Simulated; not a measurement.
# The substitutional impurity P_Mg in MgO (Fm-3m) at charge −1, part 2 of 2

Wanted: the geometry of P_Mg at charge −1 in MgO (Fm-3m), and the states that it brings. We take a cell of 54 host atoms with 1 Mg taken out and 1 P put in.

Plane-wave PAW DFT, r2SCAN; relaxation and single points of a defect supercell at fixed charge in a uniform background.

So far: Set-up; Geometry, r2SCAN.

## (3) Levels and charges at this geometry

Level of this step: plane-wave PAW DFT, r2SCAN; single point of a charged defect supercell on the structure relaxed with r2SCAN; PAW set soft_1.

Defect states can disperse in a cell of this size, so the energy is taken again at a 2×2×2 shifted mesh, on the relaxed structure. This run also reports how far each state near the gap is spread.

The sampling is now a 2×2×2 shifted mesh.

File qm1.point/input.yaml:

```yaml
crystal:
  checkpoint: "../qm1.relax.run"
  host: checkpoint
total_charge: -1
basis:
  ecutwfc: 500
  xc_grid: 2
hamiltonian:
  xc: r2scan
  pseudopotentials: { kind: paw, paw: { folder: soft_1 } }
kpoints:
  mp_grid: { grid: [2, 2, 2], shift: [0.5, 0.5, 0.5] }
scf:
  occupations: { method: fermi_dirac, width: 0.01 }
  max_iter: 80
output:
  forces: true
  eigenvalues: true
  charged_corrections:
    epsilon: 3.24
    static_epsilon: 10.37
    defect_position: [0.666667, 0.666667, 0.333333]
  eigenstates: { localisation: true }
  populations: true
  band_densities: [{ bands: [v1, v1] }, { bands: [c1, c1] }]
  write_density: true
  write_potential: true
  volumetric_format: npy
checkpoint:
  read: "../qm1.relax.run"
  write: "../qm1.point.run"
  compress: false
  write_wavefunctions: false
  write_every: 100000
```

Command:

```
dft run input.yaml --threads 4 --pin off --max-ram 7536MiB --backend cpu --events-out ev --progress --plain --runs-dir out
```

Numbers of over 12 decimals in the logs are rounded to 6 here.

The program printed:

```text
[...]
crystal.checkpoint: the structure is that of <dir>, a `relax` run, at its step 21: its result, under r2scan at a charge of -1 e; 54 atoms read, 0 with a starting moment; crystal.structure_sha256 for this input is
[...]
Crystal: 54 atoms, lattice volume = 502.776 Å³
Basis set: ecut = 500 eV, 12675 PW (Γ), exchange–correlation on 144×144×144 points (8 copies of the dense FFT grid, shifted against one another)
Bands: 268, of which v1, the nominal top of the filled ones, is band 214 counted from 1 (213 counted from 0)
Symmetry: 1 space group operations
[...]
k-points: 4 of 8 (time reversal used)
[...]
SCF iter   7: F=-66266.666060 eV  HF=-66266.666060 eV  |F-HF|=1.37e-8  |Δ(HF+E_count)|=   6.53e-8  Δρ=2.71e-6  dr2=2.57e-8  dr2_τ=3.39e-9  ethr=2.34e-11  ⟨swp⟩=12.5  Hψ=6988  notcnv=0
SCF 1 converged in 7 iterations: F = -66266.666060 eV  dr2 = 2.57e-8
[...]
SCF converged after 7 iterations
Free energy (F): -66266.666060 eV
[...]
Internal energy: -66266.666060 eV  (E = F + TS)
E sigma→0 (E₀):  -66266.666060 eV
Fermi energy:    12.626940 eV
[...]
--- Forces (eV/Å), atoms counted from 1 ---
  atom   1  Mg     0.00035162     0.00127666    -0.00368787
  atom   2  O      0.01267677     0.02533772    -0.05545141
  [... 12 atoms left out ...]
  atom  15  Mg     0.00841904     0.00403523     0.00373016
  [... 12 atoms left out ...]
  atom  28  O      0.09212911     0.02584891    -0.09968442
  [... 3 atoms left out ...]
  atom  32  O      0.01861034    -0.11783815     0.01603961
  [... 1 atom left out ...]
  atom  34  O      0.00513271     0.00953865     0.01097945
  [... 4 atoms left out ...]
  atom  39  Mg     0.00188032     0.00854689     0.00258643
  [... 4 atoms left out ...]
  atom  44  O     -0.10290367     0.03068954     0.09209718
  [... 1 atom left out ...]
  atom  46  O      0.00916155    -0.00040573     0.01066120
  [... 3 atoms left out ...]
  atom  50  O      0.01195922     0.00990357     0.00438704
  atom  51  P     -0.06258568    -0.03449995    -0.06501680
  [... 1 atom left out ...]
  atom  53  Mg     0.00234185     0.00408647     0.00746264
  [... 1 atom left out ...]
  max |Σ_I F_I| component: 1.71e-2 eV/Å
--- Charged-cell corrections in eV (Makov–Payne, q = -1.000 e, ε = 3.240 of the electrons, 10.370 with the ions) ---
[...]
E_corr1          = +0.807157  (monopole, q²α_M/2εL)
  F Makov-Payne    = n/a  (the rows are of the electrons' constant alone; dft place-levels tells what screens the charge)
[...]
--- Band table (eV) ---
[...]
[... further k-points left out ...]
--- Löwdin populations: 54 sites ---
  site symbol       q [e]
     0     Mg      8.4363
     1      O      7.4298
  [... 12 atoms left out ...]
    14     Mg      8.4369
  [... 12 atoms left out ...]
    27      O      7.1390
  [... 3 atoms left out ...]
    31      O      7.3556
  [... 1 atom left out ...]
    33      O      7.4161
  [... 4 atoms left out ...]
    38     Mg      8.4363
  [... 4 atoms left out ...]
    43      O      7.1396
  [... 1 atom left out ...]
    45      O      7.4192
  [... 3 atoms left out ...]
    49      O      7.4168
    50      P      4.9634
  [... 1 atom left out ...]
    52     Mg      8.4369
  [... 1 atom left out ...]
  spilling = 0.008829 (of n_electrons = 428.000000)
--- Band densities, each state counted as filled ---
  window                                       electrons  max residual (eV)  cut levels
  bands: [v1, v1]                               2.000000             3.1e-9           0
  bands: [c1, c1]                               2.000000             1.9e-4           0
```

It took 50 s on 4 threads of Arm Neoverse V2, shared host; peak memory 3.3 GiB.

Under r2SCAN at a 2×2×2 shifted mesh the largest force component on this structure is 0.12 eV/Å, so it isn't at rest in these settings.

From eigenstates.tsv, first k-point; energies on the run's zero. The participation number counts the atoms that a state is spread over, of 54; bands count from 0.

```tsv
spin	band	energy (eV)	occupation	participation	largest share on	share
both	208	7.534	2.00	15.9	O32	0.14
both	209	7.542	2.00	11.6	O32	0.20
both	210	7.796	2.00	9.6	O46	0.24
both	211	7.830	2.00	10.7	O50	0.19
both	212	9.141	2.00	5.9	P51	0.28
both	213	11.551	2.00	3.9	P51	0.48
both	214	13.650	0.00	6.0	P51	0.37
both	215	13.974	0.00	5.2	P51	0.40
both	216	14.192	0.00	45.7	P51	0.07
both	217	15.899	0.00	48.7	O16	0.04
both	218	16.448	0.00	48.5	O26	0.04
```

Under r2SCAN at the first k-point of a 2×2×2 shifted mesh, the highest filled state is spread over 4 of 54 atoms, and the lowest empty one, 2.10 eV above it, is spread over 6 of 54 atoms.

Valence electrons by atom (Löwdin), nearest atoms first, with the excess over far atoms of the same element, which can also hold differences between inequivalent host sites (the log counts sites from 0):

```tsv
atom	distance from the centre (Å)	electrons	excess
P51	0.69	4.963	-
O44	2.18	7.140	-0.290
O28	2.18	7.139	-0.291
O50	2.27	7.417	-0.013
O34	2.28	7.416	-0.014
O46	2.35	7.419	-0.011
O32	2.44	7.356	-0.074
Mg39	2.86	8.436	-0.001
```

Smooth density of the highest filled band in the ac plane at fractional y = 0.667, through the centre, with atoms of Mg and P within 0.45 Å of it.

Ten steps, logarithmic in the rise over the least value, from '0' (-0.01 Å⁻³) to '9' (0.33 Å⁻³), each cell a mean:
```
3333333333333333433333333
3333333333333333333333333
3333333333333333333333333
3333333333333333333333333
3333333333333333333333333
3333333333333333333333333
3333333333333333333333333
3333333333333333333333333
3333333333333333333333333
3333333333333333333333333
3333333333333333333333333
3333333333333344333333333
3333333333333455543333333
3333333333333467754333333
3333333333455468876433333
3333333432567757997543333
3333333330578985798643333
3333333333467998677753333
3333333333356899855543333
3333333333335688864443333
3333333333333567764333333
3333333333333345654333333
3333333333333333243333333
3333333333333333233333333
```
Columns run along a (8.9 Å), rows up along c (8.9 Å). Atoms in or near the plane, at fractional coordinates: Mg at (0.00, 0.00), Mg at (0.99, 0.33), Mg at (0.00, 0.67), Mg at (0.33, 0.00), Mg at (0.33, 0.32), Mg at (0.34, 0.67), Mg at (0.65, 0.00), P at (0.64, 0.31), Mg at (0.67, 0.66).

Smooth density of the lowest empty band in the ac plane at fractional y = 0.667, through the centre, with atoms of Mg and P within 0.45 Å of it.

Ten steps, logarithmic in the rise over the least value, from '_' (0.00 Å⁻³) to '@' (0.15 Å⁻³), each cell a mean:
```
....____________________________::..........::....
..______________________________________......::..
..________________________________________........
__________________________________________________
__________________________________________________
__________________________________________________
______________....________________________________
__________..........______________________________
__________......__..______________________________
__________..........______________________________
__________................________________________
____________......::------::....__________________
____________......::==++++++--::..________________
______________....--++**####**--::..______________
________________..::++**%%@@%%**--::..____________
______________..____==++##@@@@%%++::::....________
______________..::__..--++##@@@@%%++--::....______
______________________..::==**%%@@%%**==::..______
____________________________--**%%@@%%**--....____
____________________________..==##%%%%**==::..____
____________________________..::++**##**==::..____
______________________________..--==++++==::..____
..____________________________..__::----::::......
..____________________________..____..::........__
```
Columns run along a (8.9 Å), rows up along c (8.9 Å). Atoms in or near the plane, at fractional coordinates: Mg at (0.00, 0.00), Mg at (0.99, 0.33), Mg at (0.00, 0.67), Mg at (0.33, 0.00), Mg at (0.33, 0.32), Mg at (0.34, 0.67), Mg at (0.65, 0.00), P at (0.64, 0.31), Mg at (0.67, 0.66).

Valence density in the ac plane at fractional y = 0.667, through the centre, with atoms of Mg and P within 0.45 Å of it. It is the smooth field of the valence electrons, not physical close to the nuclei.

Ten steps, logarithmic in the rise over the least value, from '_' (0 e/Å³) to '@' (25 e/Å³), each cell a mean:
```
%%##--______..**@@%%==________==%%%%++________..**
====..________..==++--__________--==--__________..
__________________________________________________
__________________________________________________
__________________________________________________
..__________..::::____________....____________::--
**::________--####++________..++**==________..++##
@@##..______::%%@@%%--______..##@@%%==________++@@
@@%%--________==%%@@++..______==%%@@**..______..**
====::__________--++--__________==**++..________..
__________________________________....____________
__________________________________________________
__________________________________________________
______________..__________........____________::::
**..________::****::____....::::::..________..**##
@@++________--%%@@##::__..::::::--::..______..**@@
@@##::______..**@@@@++....::::..::::::________--##
++==..________..++**==....::::::::::::..________::
__________________....____..::::::::....__________
____________________________....::....____________
______________________________......______________
..__________..::..__________..--::____________::--
##--________==####--________--####==__________++%%
@@##::______--%%@@%%::______::%%@@%%--________++@@
```
Columns run along a (8.9 Å), rows up along c (8.9 Å). Atoms in or near the plane, at fractional coordinates: Mg at (0.00, 0.00), Mg at (0.99, 0.33), Mg at (0.00, 0.67), Mg at (0.33, 0.00), Mg at (0.33, 0.32), Mg at (0.34, 0.67), Mg at (0.65, 0.00), P at (0.64, 0.31), Mg at (0.67, 0.66).

From the caveats of place-levels on the r2SCAN run of this state at a 2×2×2 shifted mesh, each cut to its opening words:

- charge −1: its alignment with the host at atomic sites is doubtful: the cell is too small to show whether the defect's potential has decayed: take a larger one

## (4) Outcome

```json
{"charge": "−1", "total moment": "none, the run has no spin polarisation", "energy gained in the first finished relaxation of this state as set up": "3.78 eV, from the randomly displaced start", "largest displacement from the ideal sites": "0.69 Å", "neighbours of P51": "O 1.85, O 1.86, O 2.29, Mg 2.50, Mg 2.52, Mg 2.52 Å", "correction by place-levels, image charge and alignment (r2SCAN)": "0.19 eV", "move of P51 off its site": "0.69 Å", "highest filled state at the first k-point": "spread over 4 of 54 atoms", "lowest empty state at the first k-point": "2.10 eV above it, spread over 6 of 54 atoms"}
```

At charge −1 the cell relaxes by 3.78 eV from its start (a figure that depends in part on that start) in its first finished relaxation; after the last one (r2SCAN) atoms stand up to 0.69 Å from the ideal sites; at the first k-point the highest filled state is spread over 4 of 54 atoms and the lowest empty one lies 2.10 eV above it. place-levels (r2SCAN) holds charge −1 at 0 μB, and puts (0/−1) at 4.92 eV above the valence top, with a gap of 5.68 eV. The energy fell by 3.782 eV from the randomly displaced start; against the sites as typed, P51 ends farthest off, by 0.69 Å, once the mean shift is taken out. P51 ends 0.69 Å from where it was put, so the defect's name tells the start alone. Against a neutral run at the same places, place-levels reads the difference in charge as narrow (0.75 Å where it is widest against the cell, wide from 1.26 Å); the carrier so read can be that of either run. Keep in mind: the images are only 8.9 Å apart; r2SCAN makes the gap too small and tends to spread out bound carriers; force components of up to 0.12 eV/Å remain in a run at the final settings.

[Logs are printed without paths, hosts, clocks, repeated set-up lines and the standing remarks that a program may print on its own settings, such as how far it seeks lower states.]

[Hosts, paths, dates, database ids (printed as entryN), source tags and the programs' standing remarks are cut or masked in the printed files.]

[A defect's name tells the site on which it was built; relaxed atoms can leave that site.]

[For some hosts the program warned that the k-mesh of the response run may be too coarse for force constants and the static dielectric constant; such warnings are not shown here.]
